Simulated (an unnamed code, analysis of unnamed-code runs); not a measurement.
# The self-interstitial Al_i (6-fold void) in SrAl2S4 (Cccm) at charge +2, part 2 of 2

One charge state (+2) of a self-interstitial in SrAl2S4 (Cccm), run in a cell of 56 host atoms with 1 Al put in.

unnamed code; plane-wave PAW DFT, PBEsol; relaxation and single points of a defect supercell at fixed charge in a uniform background.

So far: The structure; Relaxing the atoms, PBEsol.

### Step 3. Levels and charges at this geometry

Level of this step: plane-wave PAW DFT, PBEsol; single point of a charged defect supercell on the structure relaxed with PBEsol (unnamed code).

This run also reports how far each state near the gap is spread, and the spin density at the nuclei.

Contents of qp2_M1.point/input.yaml:

```yaml
crystal:
  checkpoint: "../qp2_M1.relax_smeared.run"
  host: checkpoint
total_charge: 2
basis:
  ecutwfc: 420
  xc_grid: 2
hamiltonian:
  xc: pbesol
kpoints:
  mp_grid: { grid: [1, 1, 1] }
magnetization:
  spin_polarized: true
  initial_magnetization: 1
  spin_locking: { lock_magnetization: hard }
scf:
  occupations: { method: fermi_dirac, width: 0.01 }
  max_iter: 80
output:
  forces: true
  eigenvalues: true
  charged_corrections:
    epsilon: [5.15, 4.65, 4.64]
    static_epsilon: [9.32, 8.46, 7.92]
    defect_position: [0.110877, 0.110877, 0.889123]
  eigenstates: { localisation: true }
  populations: true
  efg: {}
  band_densities: [{ bands: [v1, v1] }, { bands: [c1, c1] }]
  write_density: true
  write_potential: true
  volumetric_format: npy
checkpoint:
  read: "../qp2_M1.relax_smeared.run"
  write: "../qp2_M1.point.run"
  compress: false
  write_wavefunctions: false
  write_every: 100000
```

Command:

```
> dft run input.yaml --threads 4 --pin off --max-ram 7536MiB --backend cpu --events-out ev --progress --plain --runs-dir out
```

Numbers of over 12 decimals in the logs are rounded to 6 here.

The program printed:

```text
[...]
crystal.checkpoint: the structure is that of <dir>, a `relax` run, at its step 9: its result, under pbesol at a charge of 2 e; 57 atoms read, 0 with a starting moment; crystal.structure_sha256 for this input is
Sr: output.efg is read without spin–orbit coupling, which moves field gradients at and beside such atoms by some per cent and up to a factor of two; PAW files take it under magnetization.noncollinear and magnetization.spin_orbit
[...]
Crystal: 57 atoms, lattice volume = 1277.713 Å³
Basis set: ecut = 420 eV, 24919 PW (Γ), exchange–correlation on 200×162×160 points (8 copies of the dense FFT grid, shifted against one another)
Bands: 218, of which v1, the nominal top of the filled ones, is band 161 counted from 1 (160 counted from 0)
Symmetry: 1 space group operations
[...]
k-points: 1
[...]
Stability of the state it starts from, as read at its close in the collinear treatment: not read negative (Ritz values of 1 − χ₀K, real part plus size of imaginary part, from 1.1 to 1.8, by its mixing steps under no symmetry); [...]
Starting moments: Σ|m| = 1 μB on 57 of 57 sites; this step starts from the density that it was given
[...]
SCF iter   1: F=—  HF=-65264.977746 eV  |F-HF|=—  |Δ(HF+E_count)|=         —  Δρ=3.00e-7 (↑3.00e-7 ↓2.90e-7)  dr2=7.98e-9  dr2_m=6.10e-11  M=1.000 μB ∫|m|=1.058 μB  β_m=0.30  ethr=7.77e-12  ⟨swp⟩=6.0  Hψ=1083  notcnv=0
[...]
SCF iter   2: F=-65264.977746 eV  HF=-65264.977746 eV  |F-HF|=2.41e-9  |Δ(HF+E_count)|=  8.80e-10  Δρ=2.05e-7 (↑2.05e-7 ↓1.96e-7)  dr2=3.22e-9  dr2_m=3.44e-11  M=1.000 μB ∫|m|=1.058 μB  ethr=2.49e-12  ⟨swp⟩=7.0  Hψ=2067  notcnv=0
SCF 1 converged in 2 iterations: F = -65264.977746 eV  dr2 = 3.22e-9
[...]
SCF converged after 2 iterations
[...]
Magnetization: 1.0000 μB (161.0000 up, 160.0000 down)
Absolute magnetization: 1.0578 μB (∫|ρ↑−ρ↓|, with the PAW one-centre terms)
[...]
Per-site moments (μB) at R_I (Å): [(0.000505337, 1.244703), (0.00454183, 1.213645), (0.00449356, 1.212983), [... 54 left out ...]
Free energy (F): -65264.977746 eV
[...]
Internal energy: -65264.977746 eV  (E = F + TS)
E sigma→0 (E₀):  -65264.977746 eV
Fermi energy:    5.979322 (↑ 6.863397, ↓ 5.521380) eV
[...]
--- Forces (eV/Å), atoms counted from 1 ---
  atom   1  Sr     0.00127193     0.00026765     0.00085046
  atom   2  Sr     0.00253107    -0.00067473     0.00284860
  atom   3  Sr    -0.00229661     0.00104904     0.00141939
  [... 23 atoms left out ...]
  atom  27  S      0.00132961    -0.00112974     0.00045641
  [... 2 atoms left out ...]
  atom  30  S      0.00017274    -0.00110237    -0.00206359
  [... 3 atoms left out ...]
  atom  34  S      0.00091451    -0.00016631    -0.00191648
  [... 7 atoms left out ...]
  atom  42  S      0.00052828     0.00026609    -0.00274802
  [... 1 atom left out ...]
  atom  44  S      0.00031425    -0.00002278    -0.00266155
  atom  45  S      0.00068434    -0.00382872     0.00073157
  atom  46  S     -0.00088920     0.00497137     0.00089051
  [... 10 atoms left out ...]
  atom  57  Al    -0.00205873    -0.00142319     0.00381925
  max |Σ_I F_I| component: 2.09e-5 eV/Å
--- PAW observables at the nuclei: V_zz in 10²¹ V/m², potentials from the cell's mean, atoms counted from 1 ---
  [... 2 lines on atoms farther from the defect left out ...]
  atom   2  Sr V_zz =    +4.839707   η = 0.1988   by run symmetry: allowed
            electrostatic potential = -5506.479520 V   contact ρ = 400380.695601 e/Å³   contact ρ_s (e/Å³): all electrons +0.023990, valence +0.023337
  atom   3  Sr V_zz =    +4.892547   η = 0.1871   by run symmetry: allowed
[...]
atom  27  S  V_zz =    +5.097650   η = 0.9435   by run symmetry: allowed
[...]
atom  30  S  V_zz =    +5.086933   η = 0.9502   by run symmetry: allowed
[...]
atom  34  S  V_zz =    -4.841686   η = 0.6964   by run symmetry: allowed
[...]
atom  42  S  V_zz =    -4.732032   η = 0.4542   by run symmetry: allowed
[...]
atom  44  S  V_zz =    -4.738605   η = 0.4573   by run symmetry: allowed
[...]
atom  45  S  V_zz =    +4.393692   η = 0.9668   by run symmetry: allowed
[...]
atom  46  S  V_zz =    +4.297488   η = 0.9809   by run symmetry: allowed
[...]
atom  57  Al V_zz =    +1.185121   η = 0.5666   by run symmetry: allowed
[...]
F Makov-Payne    = n/a  (the rows are of the electrons' constant alone; dft place-levels tells what screens the charge)
[...]
--- Band table (eV) ---
[...]
--- Löwdin populations: 57 sites ---
  site symbol       q [e]    m [muB]
     0     Sr      8.3033     0.0027
     1     Sr      8.3040     0.0053
     2     Sr      8.3039     0.0053
  [... 23 atoms left out ...]
    26      S      6.4016     0.0342
  [... 2 atoms left out ...]
    29      S      6.4011     0.0342
  [... 3 atoms left out ...]
    33      S      6.5560     0.0016
  [... 7 atoms left out ...]
    41      S      6.5313     0.0157
  [... 1 atom left out ...]
    43      S      6.5315     0.0153
    44      S      6.4220     0.0543
    45      S      6.4261     0.0540
  [... 10 atoms left out ...]
    56     Al      2.7242     0.6236
  spilling = 0.012134 (of n_electrons = 321.000000)
--- Band densities, each state counted as filled ---
  window                                       electrons  max residual (eV)  cut levels
  bands: [v1, v1]                    1.000000 + 1.000000             9.4e-6           0
  bands: [c1, c1]                    1.000000 + 1.000000             9.1e-6           0
```

It took 15 s on 4 threads of Arm Neoverse V2, shared host; peak memory 2 GiB; 56 s of CPU time.

From eigenstates.tsv, first k-point; energies on the run's zero. The participation number counts the atoms that a state is spread over, of 57; bands count from 0.

```tsv
spin	band	energy (eV)	occupation	participation	largest share on	share
down	154	4.348	1.00	39.5	S31	0.03
down	155	4.379	1.00	25.5	S29	0.08
down	156	4.451	1.00	30.9	S36	0.06
down	157	4.502	1.00	34.6	S28	0.05
down	158	4.515	1.00	32.4	S29	0.05
down	159	4.687	1.00	19.0	S34	0.07
down	160	6.356	0.00	5.3	Al57	0.41
down	161	8.201	0.00	16.7	Al57	0.14
down	162	8.411	0.00	20.0	Al57	0.17
down	163	8.523	0.00	38.8	Sr7	0.07
down	164	8.547	0.00	46.7	Al9	0.04
up	155	4.373	1.00	26.7	S29	0.08
up	156	4.442	1.00	31.0	S36	0.06
up	157	4.496	1.00	34.3	S28	0.05
up	158	4.509	1.00	32.5	S29	0.05
up	159	4.682	1.00	19.0	S34	0.07
up	160	5.603	1.00	5.1	Al57	0.41
up	161	8.127	0.00	14.3	Al57	0.18
up	162	8.137	0.00	11.3	Al57	0.25
up	163	8.492	0.00	25.2	Al57	0.10
up	164	8.512	0.00	38.8	Sr6	0.07
up	165	8.531	0.00	49.2	Al9	0.04
```

Under PBEsol at the zone centre alone, the highest filled state is spin up, spread over 5 of 57 atoms, and the lowest empty one, 0.75 eV above it, is spin down, spread over 5 of 57 atoms.

Valence electrons by atom (Löwdin), nearest atoms first, with the excess over far atoms of the same element, which can also hold differences between inequivalent host sites (the log counts sites from 0):

```tsv
atom	distance from the centre (Å)	electrons	excess
Al57	0.73	2.724	0.281
S46	2.75	6.426	-0.129
S45	2.76	6.422	-0.133
S27	2.93	6.402	-0.154
S30	2.93	6.401	-0.154
S44	3.13	6.532	-0.024
S42	3.14	6.531	-0.024
Sr2	3.29	8.304	0.002
```

The largest moments in the atoms' spheres: Al57 0.21, S45 0.04, S46 0.04, S30 0.03, S27 0.03, S42 0.01 μB.

Contact couplings A = (2/3) μ0 ge μB gN μN ρs / (2S h), for each element's most abundant magnetic isotope:

```tsv
atom	isotope	distance from the centre (Å)	contact spin density (e/Å³)	A (MHz)
Al57	27Al	0.73	10.2	1753.4
S45	33S	2.76	0.664	33.8
S46	33S	2.75	0.657	33.4
Al15	27Al	4.59	0.164	28.3
Al10	27Al	4.58	0.163	28.1
S30	33S	2.93	0.303	15.4
S27	33S	2.93	0.301	15.3
Al24	27Al	4.94	0.0590	10.2
Al20	27Al	4.94	0.0582	10.1
S42	33S	3.14	0.191	9.7
```

Spin density in the ac plane at fractional y = 0.111, through the centre, with atoms of Sr and Al and S within 0.45 Å of it.

Ten even steps from '0' (0.00 e/Å³) to '9' (0.13 e/Å³), each cell a mean:
```
11344200000000000000000000000000000000000
11247631000000000000000000000000000000000
01248963100000000000000000000000000000000
00147974200000000000000000000000000000000
00002443210000000000000000000000000000000
00000011100000000000000000000000000000000
00010000000000000000000000000000000000000
11000000000000000000000000000000000000000
01100000000000000000000000000000000000000
00000000000000000000000000000000000000000
00000000000000000000000000000000000000000
00000000000000000000000000000000000000000
00000000000000000000000000000000000000000
00000000000000000000000000000000000000000
00000000000000000000000000000000000000000
00000000000000000000000000000000000000000
00000000000000000000000000000000000000000
00000000000000000000000000000000000000000
00000000000000000000000000000000000000000
00000000000000000000000000000000000000000
12210000000000000000000000000000000000000
00111000000000000000000000000000000000000
00000000000000000000000000000000000000000
11210000000000000000000000000000000000000
```
Columns run along a (14.7 Å), rows up along c (11.9 Å). Atoms in or near the plane, at fractional coordinates: Sr at (0.62, 0.38), Sr at (0.62, 0.87), Al at (0.88, 0.38), Al at (0.87, 0.88), Al at (0.37, 0.37), Al at (0.37, 0.87), S at (0.34, 0.07), S at (0.34, 0.57), S at (0.08, 0.15), S at (0.08, 0.69), S at (0.58, 0.16), S at (0.58, 0.67), Al at (0.08, 0.93).

Electrostatic potential energy in the ac plane at fractional y = 0.111, through the centre, with atoms of Sr and Al and S within 0.45 Å of it. With pseudopotentials it is smooth inside the atoms' cores, unlike the true potential.

Ten even steps from '0' (-33 eV) to '9' (10 eV), each cell a mean:
```
45557999999877777789987556899998755678886
55655799999865556899986100368998745556887
86554689999975665689987200015899855775688
88766789999986566568998620001689986565578
77888899999999755457899874101579998755577
42368999999999987677766888755689999988787
40014899999999999998510268988889999999998
73001699999999999999720115999999999999999
98633589999975579999973102799999976789999
99988899999972014899998644799999974248999
99999999999985100489999988999999986324899
99999999999998631379988888999999988755799
99999999999887777789986445789999876678899
99999999999875556899986100158999864556899
99999999999975565579997300004899875675589
99999999999997567558998730001689986566568
99999999999999755557899985212689999755557
88999999999999987677767898876789999988777
43479999999999999998610258998889999999987
30016999999999999999820115899999888999998
72001699999975579999973101699999865689999
97411589999973115899998643689999851137999
88887789999985100589999988899999984104788
55689999999998631379988889999999887645776
```
Columns run along a (14.7 Å; values clipped at the 3rd and 97th percentile), rows up along c (11.9 Å). Atoms in or near the plane, at fractional coordinates: Sr at (0.62, 0.38), Sr at (0.62, 0.87), Al at (0.88, 0.38), Al at (0.87, 0.88), Al at (0.37, 0.37), Al at (0.37, 0.87), S at (0.34, 0.07), S at (0.34, 0.57), S at (0.08, 0.15), S at (0.08, 0.69), S at (0.58, 0.16), S at (0.58, 0.67), Al at (0.08, 0.93).

Valence density in the ac plane at fractional y = 0.111, through the centre, with atoms of Sr and Al and S within 0.45 Å of it. It is the smooth field of the valence electrons, not physical close to the nuclei.

Values in e/Å³, 13 rows by 16 columns, each cell a mean:
```
0.1 0.1 0.1 0.0 0.1 0.2 0.5 0.3 0.3 1.1 0.5 0.1 0.1 0.2 0.4 0.3
0.2 0.2 0.1 0.0 0.1 0.1 0.1 0.1 0.2 1.8 2.1 0.4 0.1 0.1 0.1 0.2
0.6 0.3 0.1 0.0 0.0 0.1 0.1 0.4 0.3 0.4 1.6 0.7 0.1 0.1 0.1 0.4
1.0 0.8 0.2 0.0 0.1 0.1 0.1 0.4 1.0 0.7 0.2 0.1 0.1 0.1 0.1 0.3
0.4 0.9 0.4 0.1 0.3 0.7 0.2 0.1 0.7 1.0 0.4 0.1 0.2 0.5 0.2 0.1
0.0 0.2 0.2 0.1 0.2 0.9 0.9 0.2 0.1 0.5 0.3 0.1 0.1 0.8 0.8 0.1
0.0 0.0 0.0 0.0 0.1 0.4 0.8 0.4 0.2 0.5 0.2 0.1 0.1 0.3 0.6 0.2
0.0 0.0 0.0 0.0 0.1 0.1 0.2 0.2 0.3 2.0 1.5 0.1 0.1 0.1 0.2 0.1
0.1 0.0 0.0 0.0 0.1 0.1 0.1 0.2 0.1 0.9 2.2 0.7 0.1 0.1 0.1 0.2
0.5 0.1 0.0 0.0 0.0 0.1 0.1 0.4 0.7 0.3 0.3 0.3 0.1 0.1 0.1 0.4
1.0 0.7 0.1 0.0 0.2 0.2 0.1 0.2 0.9 0.8 0.3 0.1 0.2 0.3 0.1 0.3
0.6 1.0 0.4 0.1 0.3 1.0 0.6 0.1 0.3 0.9 0.5 0.1 0.3 0.9 0.5 0.1
0.2 0.3 0.2 0.1 0.1 0.7 1.0 0.3 0.1 0.2 0.2 0.1 0.1 0.6 0.9 0.3
```
Columns run along a (14.7 Å), rows up along c (11.9 Å). Atoms in or near the plane, at fractional coordinates: Sr at (0.62, 0.38), Sr at (0.62, 0.87), Al at (0.88, 0.38), Al at (0.87, 0.88), Al at (0.37, 0.37), Al at (0.37, 0.87), S at (0.34, 0.07), S at (0.34, 0.57), S at (0.08, 0.15), S at (0.08, 0.69), S at (0.58, 0.16), S at (0.58, 0.67), Al at (0.08, 0.93).

From the caveats of place-levels on the PBEsol run of this state at the zone centre alone, each cut to its opening words:

- charge +2 (1 μB): it parts from the run at its places by a charge that spreads by about 2.4 Å along one vector (1.6 Å or more is wide), by its potential at epsilon [5.15, 4.65, [...]
- charge +2 (1 μB): its only k-point is the zone centre, where a defect's energies can be off by tenths of an eV or more
- charge +2 (1 μB): its alignment with the host at atomic sites is doubtful: the mean over the far sites moves by -0.0771 eV from their farther parts to their nearer, more than [...]
- charge +2 (1 μB): the far atoms show a dipole or second moment of the defect's charge, for which the correction takes or leaves out 0.646 eV: further moments aren't read, and [...]
- charge +2 (1 μB): its displacements don't fall off away from the defect: farther atoms stand 0.071 Å off the host's places

### Step 4. What came out

| Quantity | Value |
| --- | --- |
| charge | +2 |
| total moment | 1.00 μB, locked in the input |
| energy gained in the first finished relaxation of this state as set up | 2.32 eV, from the start as set up |
| largest displacement from the places given at the start | 0.73 Å |
| neighbours of Al57 | S 2.39, S 2.39, S 2.67, S 2.69, Al 3.13, Al 3.14 Å |
| correction by place-levels, image charge and alignment (PBEsol) | 1.00 eV |
| highest filled state at the first k-point | spin up, spread over 5 of 57 atoms |
| lowest empty state at the first k-point | 0.75 eV above it, spin down, spread over 5 of 57 atoms |
| largest contact hyperfine coupling | 1753 MHz (27Al, Al57) |

At charge +2 the cell relaxes by 2.32 eV from its start (a figure that depends in part on that start) in its first finished relaxation; after the last one (PBEsol) atoms stand up to 0.73 Å from the places given at the start; at the first k-point the highest filled state is spread over 5 of 57 atoms and the lowest empty one lies 0.75 eV above it. place-levels (PBEsol) holds charge +2 at 1 μB, and puts (+2/+1) at 0.75 eV above the valence top, with a gap of 3.80 eV. The energy fell by 2.321 eV from the randomly displaced start; against the sites as typed, Al57 ends farthest off, by 0.73 Å, once the mean shift is taken out. Al57 ends 0.73 Å from where it was put, so the defect's name tells the start alone. Against a neutral run at the same places, place-levels reads the difference in charge as wide (2.38 Å where it is widest against the cell, wide from 1.60 Å); the carrier so read can be that of either run. Keep in mind: sampling at the zone centre alone can move energies of charged and open-shell states by tenths of an eV or more in cells of this size; PBEsol makes the gap too small and tends to spread out bound carriers.

[Logs are printed without paths, hosts, clocks, repeated set-up lines and the standing remarks that a program may print on its own settings, such as how far it seeks lower states.]

[Hosts, paths, dates, database ids (printed as entryN), source tags and the programs' standing remarks are cut or masked in the printed files.]

[A defect's name tells the site on which it was built; relaxed atoms can leave that site.]

[For some hosts the program warned that the k-mesh of the response run may be too coarse for force constants and the static dielectric constant; such warnings are not shown here.]
